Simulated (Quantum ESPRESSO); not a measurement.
# Bands by layer and vacuum level of bilayer T-MgI2, part 6 of 8

How far below the vacuum do the levels of bilayer T-MgI2 lie, and where along the normal do they sit?

Quantum ESPRESSO 7.5; DFT, PBEsol, plane waves, ultrasoft GBRV pseudopotentials, scalar-relativistic (the session's first sound run).

So far. Step 2 (The crystal that the slab is cut from: self-consistent …): At this level the gap is 3.43 eV on the k-mesh of the self-consistent run, which can miss the band edges.

## Step 8: Bands by layer

The bands are solved at chosen points on the fixed potential, and their plane-wave coefficients give each state's share by layer.

Input file bands.in:

```
&control
  calculation = 'bands'
  prefix = 'pes'
  outdir = './tmp'
  pseudo_dir = './pp'
  verbosity = 'high'
/
&system
  ibrav = 0
  nat = 6
  ntyp = 2
  ecutwfc = 40.0
  ecutrho = 200.0
  occupations = 'smearing'
  nbnd = 36
  smearing = 'fd'
  degauss = 0.00147
/
&electrons
  conv_thr = 3.6e-08
  mixing_beta = 0.3
  electron_maxstep = 120
  mixing_mode = 'local-TF'
  diago_full_acc = .true.
/
ATOMIC_SPECIES
I 126.9045 i_pbesol_v1.uspp.F.UPF
Mg 24.3050 mg_pbesol_v1.4.uspp.F.UPF
CELL_PARAMETERS angstrom
 4.139999900 0.000000000 0.000000000
 -2.069999950 3.585343410 0.000000000
 0.000000000 0.000000000 25.319999250
ATOMIC_POSITIONS crystal
I 0.333333330 0.666666670 0.694186090
Mg 0.000000000 0.000000000 0.629130570
I 0.666666670 0.333333330 0.564243990
I 0.333333330 0.666666670 0.435756010
Mg 0.000000000 0.000000000 0.370869430
I 0.666666670 0.333333330 0.305813910
K_POINTS crystal
48
 0.33333333 0.33333333 0.00000000 1
 0.31666667 0.31666667 0.00000000 1
 0.30000000 0.30000000 0.00000000 1
 0.28333333 0.28333333 0.00000000 1
 0.26666667 0.26666667 0.00000000 1
 0.25000000 0.25000000 0.00000000 1
 ! [... 40 more points ...]
 0.36666667 0.26666667 0.00000000 1
 0.35000000 0.30000000 0.00000000 1
```

Launch:

```bash
OMP_NUM_THREADS=1 mpirun -n 4 pw.x -nk 4 -in bands.in > bands.out
```

The program printed:

```text
[banner, memory and clock lines left out]
Program PWSCF v.7.5 starts

          URL

     Atomic positions and unit cell read from directory:
     ./tmp/pes.save/

     Message from routine setup:
     using ibrav=0 with symmetry is DISCOURAGED, use correct ibrav instead

     G-vector sticks info

     bravais-lattice index     =            0
     lattice parameter (alat)  =       7.8235  a.u.
     unit-cell volume          =    2536.2460 (a.u.)^3
     number of atoms/cell      =            6
     number of atomic types    =            2
     number of electrons       =        48.00
     number of Kohn-Sham states=           36
     kinetic-energy cutoff     =      40.0000  Ry
     charge density cutoff     =     200.0000  Ry
     Exchange-correlation= SLA  PW   PSX  PSC
                           (   1   4  10   8   0   0   0)

     celldm(1)=   7.823466  celldm(2)=   0.000000  celldm(3)=   0.000000
     celldm(4)=   0.000000  celldm(5)=   0.000000  celldm(6)=   0.000000

     crystal axes: (cart. coord. in units of alat)
               a(1) = (   1.000000   0.000000   0.000000 )
               a(2) = (  -0.500000   0.866025   0.000000 )
               a(3) = (   0.000000   0.000000   6.115942 )

     reciprocal axes: (cart. coord. in units 2 pi/alat)
               b(1) = (  1.000000  0.577351 -0.000000 )
               b(2) = (  0.000000  1.154701  0.000000 )
               b(3) = (  0.000000 -0.000000  0.163507 )

     PseudoPot. # 1 for I  read from file:
     ./pp/i_pbesol_v1.uspp.F.UPF
     Pseudo is Ultrasoft + core correction, Zval =  7.0
     Generated by new atomic code, or converted to UPF format
     Using radial grid of  893 points,  6 beta functions with:
                l(1) =   0
                l(2) =   0
                l(3) =   1
                l(4) =   1
                l(5) =   2
                l(6) =   2
     Q(r) pseudized with  8 coefficients,  rinner =    1.500   1.500   1.500
                                                       1.500   1.500

     PseudoPot. # 2 for Mg read from file:
     ./pp/mg_pbesol_v1.4.uspp.F.UPF
     Pseudo is Ultrasoft, Zval = 10.0
     Generated by new atomic code, or converted to UPF format
     Using radial grid of  821 points,  7 beta functions with:
                l(1) =   0
                l(2) =   0
                l(3) =   0
                l(4) =   1
                l(5) =   1
                l(6) =   2
                l(7) =   2
     Q(r) pseudized with  8 coefficients,  rinner =    1.200   1.200   1.200
                                                       1.200   1.200

     atomic species   valence    mass     pseudopotential
     I                 7.00   126.90450     I ( 1.00)
     Mg               10.00    24.30500     Mg( 1.00)

     12 Sym. Ops., with inversion, found

                                    s                        frac. trans.

      isym =  1     identity

 cryst.   s( 1) = (     1          0          0      )
                  (     0          1          0      )
                  (     0          0          1      )

 cart.    s( 1) = (  1.0000000  0.0000000  0.0000000 )
                  (  0.0000000  1.0000000  0.0000000 )
                  (  0.0000000  0.0000000  1.0000000 )

      isym =  2     180 deg rotation - cart. axis [1,0,0]

 cryst.   s( 2) = (     1          0          0      )
                  (    -1         -1          0      )
                  (     0          0         -1      )

 cart.    s( 2) = (  1.0000000 -0.0000000  0.0000000 )
                  (  0.0000000 -1.0000000  0.0000000 )
                  (  0.0000000  0.0000000 -1.0000000 )

      isym =  3     120 deg rotation - cryst. axis [0,0,1]

 cryst.   s( 3) = (     0          1          0      )
                  (    -1         -1          0      )
                  (     0          0          1      )

 cart.    s( 3) = ( -0.5000000 -0.8660258  0.0000000 )
                  (  0.8660250 -0.5000000  0.0000000 )
                  (  0.0000000  0.0000000  1.0000000 )

      isym =  4     120 deg rotation - cryst. axis [0,0,-1]

 cryst.   s( 4) = (    -1         -1          0      )
                  (     1          0          0      )
                  (     0          0          1      )

 cart.    s( 4) = ( -0.5000000  0.8660258  0.0000000 )
                  ( -0.8660250 -0.5000000  0.0000000 )
                  (  0.0000000  0.0000000  1.0000000 )

      isym =  5     180 deg rotation - cryst. axis [0,1,0]

 cryst.   s( 5) = (    -1         -1          0      )
[...]
cart.    s( 5) = ( -0.5000000 -0.8660258  0.0000000 )
[...]
isym =  6     180 deg rotation - cryst. axis [1,1,0]

 cryst.   s( 6) = (     0          1          0      )
[...]
cart.    s( 6) = ( -0.5000000  0.8660258  0.0000000 )
[...]
isym =  7     inversion

 cryst.   s( 7) = (    -1          0          0      )
[...]
cart.    s( 7) = ( -1.0000000 -0.0000000  0.0000000 )
[...]
isym =  8     inv. 180 deg rotation - cart. axis [1,0,0]

 cryst.   s( 8) = (    -1          0          0      )
[...]
cart.    s( 8) = ( -1.0000000  0.0000000  0.0000000 )
[...]
isym =  9     inv. 120 deg rotation - cryst. axis [0,0,1]

 cryst.   s( 9) = (     0         -1          0      )
[...]
cart.    s( 9) = (  0.5000000  0.8660258  0.0000000 )
[...]
isym = 10     inv. 120 deg rotation - cryst. axis [0,0,-1]

 cryst.   s(10) = (     1          1          0      )
[...]
cart.    s(10) = (  0.5000000 -0.8660258  0.0000000 )
[...]
isym = 11     inv. 180 deg rotation - cryst. axis [0,1,0]

 cryst.   s(11) = (     1          1          0      )
                  (     0         -1          0      )
                  (     0          0          1      )

 cart.    s(11) = (  0.5000000  0.8660258  0.0000000 )
                  (  0.8660250 -0.5000000  0.0000000 )
                  (  0.0000000  0.0000000  1.0000000 )

      isym = 12     inv. 180 deg rotation - cryst. axis [1,1,0]

 cryst.   s(12) = (     0         -1          0      )
                  (    -1          0          0      )
                  (     0          0          1      )

 cart.    s(12) = (  0.5000000 -0.8660258  0.0000000 )
                  ( -0.8660250 -0.5000000  0.0000000 )
                  (  0.0000000  0.0000000  1.0000000 )

   Cartesian axes

     site n.     atom                  positions (alat units)
         1        I      tau(   1) = (  -0.0000000   0.5773500   4.2456019  )
[...]
k(   11) = (   0.1666667   0.2886753   0.0000000), wk =   0.0416667
        k(   12) = (   0.1500000   0.2598077   0.0000000), wk =   0.0416667
        k(   13) = (   0.1333333   0.2309402   0.0000000), wk =   0.0416667
        k(   14) = (   0.1166667   0.2020727   0.0000000), wk =   0.0416667
        k(   15) = (   0.1000000   0.1732052   0.0000000), wk =   0.0416667
        k(   16) = (   0.0833333   0.1443376   0.0000000), wk =   0.0416667
[...]
cryst. coord.
[...]
k(   41) = (   0.4666667   0.0666667   0.0000000), wk =   0.0416667
        k(   42) = (   0.4500000   0.1000000   0.0000000), wk =   0.0416667
        k(   43) = (   0.4333333   0.1333333   0.0000000), wk =   0.0416667
        k(   44) = (   0.4166667   0.1666667   0.0000000), wk =   0.0416667
        k(   45) = (   0.4000000   0.2000000   0.0000000), wk =   0.0416667
        k(   46) = (   0.3833333   0.2333333   0.0000000), wk =   0.0416667
        k(   47) = (   0.3666667   0.2666667   0.0000000), wk =   0.0416667
        k(   48) = (   0.3500000   0.3000000   0.0000000), wk =   0.0416667

     Dense  grid:   121277 G-vectors     FFT dimensions: (  36,  36, 216)

     Smooth grid:    86773 G-vectors     FFT dimensions: (  32,  32, 200)

     Dynamical RAM for                 wfc:       5.95 MB

     Dynamical RAM for     wfc (w. buffer):       5.95 MB

     Dynamical RAM for           str. fact:       3.70 MB

     Dynamical RAM for           local pot:       0.00 MB

     Dynamical RAM for          nlocal pot:      18.19 MB

     Dynamical RAM for                qrad:       3.03 MB

     Dynamical RAM for          rho,v,vnew:      11.96 MB

     Dynamical RAM for           G-vectors:       7.60 MB

     Dynamical RAM for          h,s,v(r/c):       0.24 MB

     Dynamical RAM for          <psi|beta>:       0.06 MB

     Dynamical RAM for                 psi:      11.90 MB

     Dynamical RAM for                hpsi:      11.90 MB

     Dynamical RAM for                spsi:      11.90 MB

     Dynamical RAM for      wfcinit/wfcrot:      11.93 MB

     Dynamical RAM for           addusdens:      98.08 MB

     Check: negative core charge=   -0.000003

     The potential is recalculated from file :
     ./tmp/pes.save/charge-density

     negative rho (up, down):  9.119E-05 0.000E+00
     Starting wfcs are   26 randomized atomic wfcs +   10 random wfcs

     Band Structure Calculation
     Davidson diagonalization with overlap

     Computing kpt #:     1  of    12 on this pool

     Computing kpt #:     2  of    12 on this pool

     Computing kpt #:     3  of    12 on this pool
     c_bands:  1 eigenvalues not converged

     Computing kpt #:     4  of    12 on this pool

     Computing kpt #:     5  of    12 on this pool

     Computing kpt #:     6  of    12 on this pool

     Computing kpt #:     7  of    12 on this pool

     Computing kpt #:     8  of    12 on this pool

     Computing kpt #:     9  of    12 on this pool

     Computing kpt #:    10  of    12 on this pool

     Computing kpt #:    11  of    12 on this pool

     Computing kpt #:    12  of    12 on this pool

     ethr =  7.50E-11,  avg # of iterations = 69.3

     End of band structure calculation

          k = 0.3333 0.5774 0.0000 ( 10884 PWs)   bands (ev):

   -75.9772 -75.9772 -42.9321 -42.9321 -42.9321 -42.9321 -42.9316 -42.9316
   -12.4308 -12.4308 -12.3864 -12.3864  -4.5813  -4.4327  -3.9972  -3.9972
    -3.6809  -3.6809  -3.3756  -3.1299  -2.2725  -2.2725  -1.7756  -1.7756
     2.9189   3.5592   4.8918   4.8918   5.7532   5.7532   6.3349   6.7191
     6.8008   7.0032   7.0032   7.2591

          k = 0.3167 0.5485 0.0000 ( 10864 PWs)   bands (ev):

   -75.9772 -75.9772 -42.9321 -42.9321 -42.9320 -42.9320 -42.9316 -42.9316
   -12.4495 -12.4294 -12.3829 -12.3823  -4.5851  -4.4572  -4.0108  -3.9601
    -3.7002  -3.6587  -3.3416  -3.0961  -2.3441  -2.2035  -1.8053  -1.7470
     2.9282   3.5487   4.8371   4.9541   5.6682   5.8238   6.2549   6.7079
     6.7180   6.8353   7.0848   7.2045

          k = 0.3000 0.5196 0.0000 ( 10868 PWs)   bands (ev):

   -75.9772 -75.9772 -42.9322 -42.9322 -42.9320 -42.9320 -42.9316 -42.9316
   -12.4797 -12.4455 -12.3792 -12.3708  -4.5882  -4.5024  -4.0445  -3.8872
    -3.7174  -3.6010  -3.2576  -3.0103  -2.4197  -2.1389  -1.8316  -1.7198
     2.9577   3.5272   4.7716   5.0354   5.5786   5.8638   6.1189   6.5756
     6.6340   6.6987   6.9451   7.1630

          k = 0.2833 0.4907 0.0000 ( 10864 PWs)   bands (ev):

   -75.9772 -75.9772 -42.9322 -42.9322 -42.9319 -42.9319 -42.9316 -42.9316
   -12.5185 -12.4725 -12.3791 -12.3597  -4.5804  -4.5385  -4.0775  -3.8590
    -3.6582  -3.5211  -3.1469  -2.8950  -2.4900  -2.0967  -1.8374  -1.6964
     3.0075   3.5054   4.7081   5.1000   5.5162   5.8143   6.0359   6.4299
     6.4543   6.6280   6.7808   7.0046

          k = 0.2667 0.4619 0.0000 ( 10864 PWs)   bands (ev):

[...]
6.3500   6.4780   6.6164   6.8135

          k = 0.2500 0.4330 0.0000 ( 10864 PWs)   bands (ev):

[...]
6.2953   6.3126   6.4268   6.6215

          k = 0.2333 0.4041 0.0000 ( 10854 PWs)   bands (ev):

[...]
6.1665   6.2296   6.2794   6.4549

          k = 0.2167 0.3753 0.0000 ( 10850 PWs)   bands (ev):

[...]
5.9981   6.0935   6.2461   6.3722

          k = 0.2000 0.3464 0.0000 ( 10832 PWs)   bands (ev):

[...]
5.8120   6.0174   6.1968   6.2101

          k = 0.1833 0.3175 0.0000 ( 10830 PWs)   bands (ev):

[...]
5.7594   5.9114   6.1342   6.1743

          k = 0.1667 0.2887 0.0000 ( 10802 PWs)   bands (ev):

[...]
5.7464   5.8054   6.1007   6.1594

          k = 0.1500 0.2598 0.0000 ( 10830 PWs)   bands (ev):

[...]
5.7699   5.8328   5.9873   6.1014

          k = 0.1333 0.2309 0.0000 ( 10812 PWs)   bands (ev):

[...]
5.8244   5.8469   5.9281   6.0342

          k = 0.1167 0.2021 0.0000 ( 10790 PWs)   bands (ev):

[...]
5.6916   5.9051   5.9925   6.0014

          k = 0.1000 0.1732 0.0000 ( 10786 PWs)   bands (ev):

[...]
5.5403   5.9270   5.9786   6.0272

          k = 0.0833 0.1443 0.0000 ( 10770 PWs)   bands (ev):

[...]
5.5016   5.8290   5.8428   6.1297

[...]
k = 0.4667 0.3464 0.0000 ( 10846 PWs)   bands (ev):

[...]
6.0618   6.2585   7.3204   7.3569

          k = 0.4500 0.3753 0.0000 ( 10838 PWs)   bands (ev):

[...]
5.9925   6.1375   7.3672   7.4097

          k = 0.4333 0.4041 0.0000 ( 10850 PWs)   bands (ev):

[...]
5.8212   6.1474   7.3763   7.4750

          k = 0.4167 0.4330 0.0000 ( 10872 PWs)   bands (ev):

[...]
5.9398   6.1915   7.3226   7.5490

          k = 0.4000 0.4619 0.0000 ( 10884 PWs)   bands (ev):

[...]
6.1728   6.2773   7.1809   7.5549

          k = 0.3833 0.4907 0.0000 ( 10880 PWs)   bands (ev):

[...]
6.4475   6.4568   7.0297   7.4075

          k = 0.3667 0.5196 0.0000 ( 10886 PWs)   bands (ev):

   -75.9772 -75.9772 -42.9322 -42.9322 -42.9320 -42.9320 -42.9316 -42.9316
   -12.4700 -12.4392 -12.3812 -12.3757  -4.6133  -4.5325  -4.0585  -3.8318
    -3.7468  -3.6125  -3.2346  -3.0076  -2.3777  -2.1659  -1.8239  -1.7324
     2.9437   3.4876   4.8994   4.9204   5.6047   5.8236   5.8377   6.2956
     6.6595   6.6988   6.9988   7.2243

          k = 0.3500 0.5485 0.0000 ( 10856 PWs)   bands (ev):

   -75.9772 -75.9772 -42.9321 -42.9321 -42.9320 -42.9320 -42.9316 -42.9316
   -12.4476 -12.4287 -12.3834 -12.3832  -4.5885  -4.4622  -4.0148  -3.9497
    -3.6982  -3.6669  -3.3378  -3.0949  -2.3345  -2.2116  -1.8024  -1.7503
     2.9265   3.5434   4.8705   4.9223   5.6780   5.8122   6.1947   6.6525
     6.6918   6.9401   7.0235   7.1788

     XML data file, pseudopotentials, collected wavefunctions

                                        0.00s GPU  (     979 calls)
```

Run time: 1.9 min. Hardware: 4 MPI ranks of Arm Neoverse V1, shared host.

A(k,E), total over k along the path and E. Zero: valence-band maximum.

Values in eV⁻¹, 12 rows by 16 columns, each cell a mean:
```
1.6 1.2 1.9 2.7 4.3 3.3 2.1 2.4 3.7 2.7 2.6 2.6 2.7 3.4 2.3 1.6
1.6 1.8 1.7 1.8 1.8 2.5 2.8 2.9 1.8 1.8 1.2 1.0 1.0 0.5 1.5 1.5
0.2 0.1 0.1 0.0 0.0 0.1 0.7 0.4 0.1 0.1 0.9 1.7 1.8 1.6 0.3 0.2
0.0 0.0 0.0 0.0 0.0 0.0 0.0 0.0 0.0 0.0 0.0 0.0 0.1 0.0 0.0 0.0
0.0 0.0 0.0 0.0 0.1 0.1 0.1 0.1 0.1 0.1 0.0 0.0 0.0 0.0 0.0 0.0
0.1 0.2 0.4 0.9 1.8 3.4 4.9 3.9 2.7 2.0 0.9 0.4 0.2 0.2 0.2 0.1
3.5 3.4 4.6 4.5 5.2 5.4 4.0 5.0 5.4 4.7 5.0 5.7 5.4 4.3 3.4 3.5
3.2 3.6 2.9 3.3 2.0 0.3 0.1 0.2 1.0 2.3 2.0 1.4 1.5 2.7 3.5 3.2
4.2 3.6 3.1 1.9 1.7 1.6 1.5 1.6 1.6 2.0 2.9 3.0 2.2 2.4 3.3 4.2
0.1 0.1 0.1 0.1 0.1 0.1 0.1 0.1 0.1 0.1 0.1 0.7 1.4 1.3 0.3 0.1
0.0 0.0 0.0 0.0 0.0 0.0 0.0 0.0 0.0 0.0 0.0 0.0 0.0 0.0 0.0 0.0
0.0 0.0 0.0 0.0 0.0 0.0 0.0 0.0 0.0 0.0 0.0 0.0 0.0 0.0 0.0 0.0
```
Columns: k along the path (Å⁻¹) from 0 to 2.39; rows upwards: E (eV) from -6.80 to 6.23.

A(k,E), top over k along the path and E. Zero: valence-band maximum.

Ten even steps from '_' (0.00 eV⁻¹) to '@' (2.72 eV⁻¹), each cell a mean:
```
----::--====**##%%++==--------==--::::::------======++==----
________________..--::______::--------------------::________
::::::::--==----------======--------..________________..::::
::......____________..::::::..____..::--::________::--::..::
________________________________________..----====..________
____________________________________________________________
____________________________________________________________
____________________________________________________________
____________________________________________________________
____________________________________________________________
__________......--++**%%@@@@**++==--::....__________________
------==----********%%**++**%%%%++++++************++==------
------++**++--::++++::......::--==========++++++++==--------
::--------====++::______________::----::::..::..::==++----::
++++++==----::______________________::::..__________..==++++
==------==--------::::::::::::::------==--------------::--==
::::::..____________............________::--------------::::
____________________________________________________________
____________________________________________________________
____________________________________________________________
____________________________________________________________
____________________________________________________________
```
Columns: k along the path (Å⁻¹) from 0 to 2.39; rows upwards: E (eV) from -6.80 to 6.23.

A(k,E), middle over k along the path and E. Zero: valence-band maximum.

Values in eV⁻¹, 12 rows by 16 columns, each cell a mean:
```
0.48 0.36 0.51 0.65 1.09 0.64 0.12 0.27 0.84 0.71 0.78 0.77 0.78 1.16 0.77 0.51
0.44 0.52 0.52 0.54 0.56 0.84 1.00 1.04 0.58 0.58 0.39 0.44 0.52 0.20 0.45 0.43
0.07 0.03 0.02 0.01 0.02 0.05 0.27 0.13 0.02 0.03 0.28 0.52 0.53 0.48 0.09 0.08
0.01 0.01 0.01 0.01 0.01 0.01 0.02 0.02 0.01 0.01 0.01 0.02 0.02 0.01 0.01 0.01
0.01 0.01 0.01 0.02 0.02 0.03 0.03 0.03 0.02 0.02 0.02 0.02 0.02 0.01 0.01 0.01
0.06 0.08 0.19 0.39 0.79 1.41 1.95 1.60 1.13 0.89 0.43 0.17 0.11 0.07 0.06 0.06
1.29 1.28 1.73 1.79 2.09 2.22 1.80 2.13 2.21 1.89 1.97 2.19 2.09 1.62 1.27 1.31
1.21 1.41 1.08 1.18 0.80 0.13 0.05 0.06 0.41 0.83 0.66 0.55 0.64 1.11 1.37 1.20
1.74 1.45 1.27 0.75 0.59 0.51 0.46 0.50 0.53 0.72 1.16 1.14 0.82 0.87 1.29 1.70
0.05 0.05 0.04 0.02 0.02 0.03 0.04 0.04 0.02 0.02 0.04 0.27 0.60 0.53 0.14 0.06
0.01 0.01 0.01 0.01 0.01 0.01 0.01 0.01 0.01 0.01 0.01 0.01 0.01 0.01 0.01 0.01
0.00 0.00 0.00 0.00 0.00 0.00 0.00 0.00 0.00 0.00 0.00 0.00 0.01 0.01 0.01 0.00
```
Columns: k along the path (Å⁻¹) from 0 to 2.39; rows upwards: E (eV) from -6.80 to 6.23.

Peaks of A(k,E) at the labelled points: for each region the eleven nearest the zero at most, each over 6 % of that point's highest, and the highest may be left out; weight and spread sum the levels within three half widths or 0.3 eV, so near peaks share levels. Peaks of the spectral function, the first 40 of 97 rows:

| point | weight on | E (eV) | A (1/eV) | weight near the peak | rms spread of levels (eV) |
| --- | --- | --- | --- | --- | --- |
| K | total | -3.34 | 7.18 | 2 | 0.074 |
| K | total | -3.2 | 7.179 | 2 | 0.074 |
| K | total | -2.76 | 13.19 | 2 | 0 |
| K | total | -2.44 | 13.33 | 2 | 0 |
| K | total | -2.14 | 7.04 | 2 | 0.123 |
| K | total | -1.88 | 6.607 | 2 | 0.123 |
| K | total | -1.04 | 12.6 | 2 | 0 |
| K | total | -0.54 | 12.78 | 2 | 0 |
| K | total | 4.16 | 6.418 | 1 | 0 |
| K | total | 4.8 | 6.427 | 1 | 0 |
| K | total | 6.14 | 12.46 | 2 | 0 |
| K | top | -3.34 | 2.04 | 0.622 | 0.074 |
| K | top | -3.2 | 2.408 | 0.622 | 0.074 |
| K | top | -2.76 | 3.384 | 0.506 | 0 |
| K | top | -2.44 | 4.871 | 0.739 | 0 |
| K | top | -2.14 | 2.184 | 0.571 | 0.122 |
| K | top | -1.88 | 1.758 | 0.571 | 0.122 |
| K | top | -1.04 | 4.362 | 0.694 | 0 |
| K | top | -0.54 | 3.675 | 0.574 | 0 |
| K | top | 4.16 | 2.158 | 0.336 | 0 |
| K | top | 4.8 | 2.462 | 0.384 | 0 |
| K | top | 6.14 | 4.304 | 0.691 | 0 |
| K | middle | -3.34 | 3.1 | 0.756 | 0.073 |
| K | middle | -3.2 | 2.363 | 0.756 | 0.073 |
| K | middle | -2.76 | 6.424 | 0.989 | 0 |
| K | middle | -2.44 | 3.591 | 0.522 | 0 |
| K | middle | -2.14 | 2.672 | 0.857 | 0.122 |
| K | middle | -1.88 | 3.091 | 0.857 | 0.122 |
| K | middle | -1.04 | 3.88 | 0.612 | 0 |
| K | middle | -0.54 | 5.424 | 0.852 | 0 |
| K | middle | 4.16 | 2.102 | 0.328 | 0 |
| K | middle | 4.8 | 1.501 | 0.233 | 0 |
| K | middle | 6.14 | 3.837 | 0.616 | 0 |
| Γ | total | -3.42 | 6.366 | 1 | 0 |
| Γ | total | -2.84 | 6.263 | 1 | 0 |
| Γ | total | -1.06 | 6.586 | 1 | 0 |
| Γ | total | -0.4 | 16.19 | 5 | 0.099 |
| Γ | total | -0.32 | 16.43 | 7 | 0.136 |
| Γ | total | -0.08 | 19.93 | 7 | 0.121 |
| Γ | total | 3.92 | 6.373 | 1 | 0 |

[end of part 6 of 8]

[Logs are printed without paths, hosts, clocks, repeated set-up lines and the standing remarks that a program may print on its own settings, such as how far it seeks lower states.]

[Hosts, paths, dates, database ids (printed as entryN), source tags and the programs' standing remarks are cut or masked in the printed files.]

[Maps of the electrostatic potential energy from the unnamed code leave out the sawtooth potential of an applied field or a dipole correction, so their vacuum need not be flat; work functions include it.]
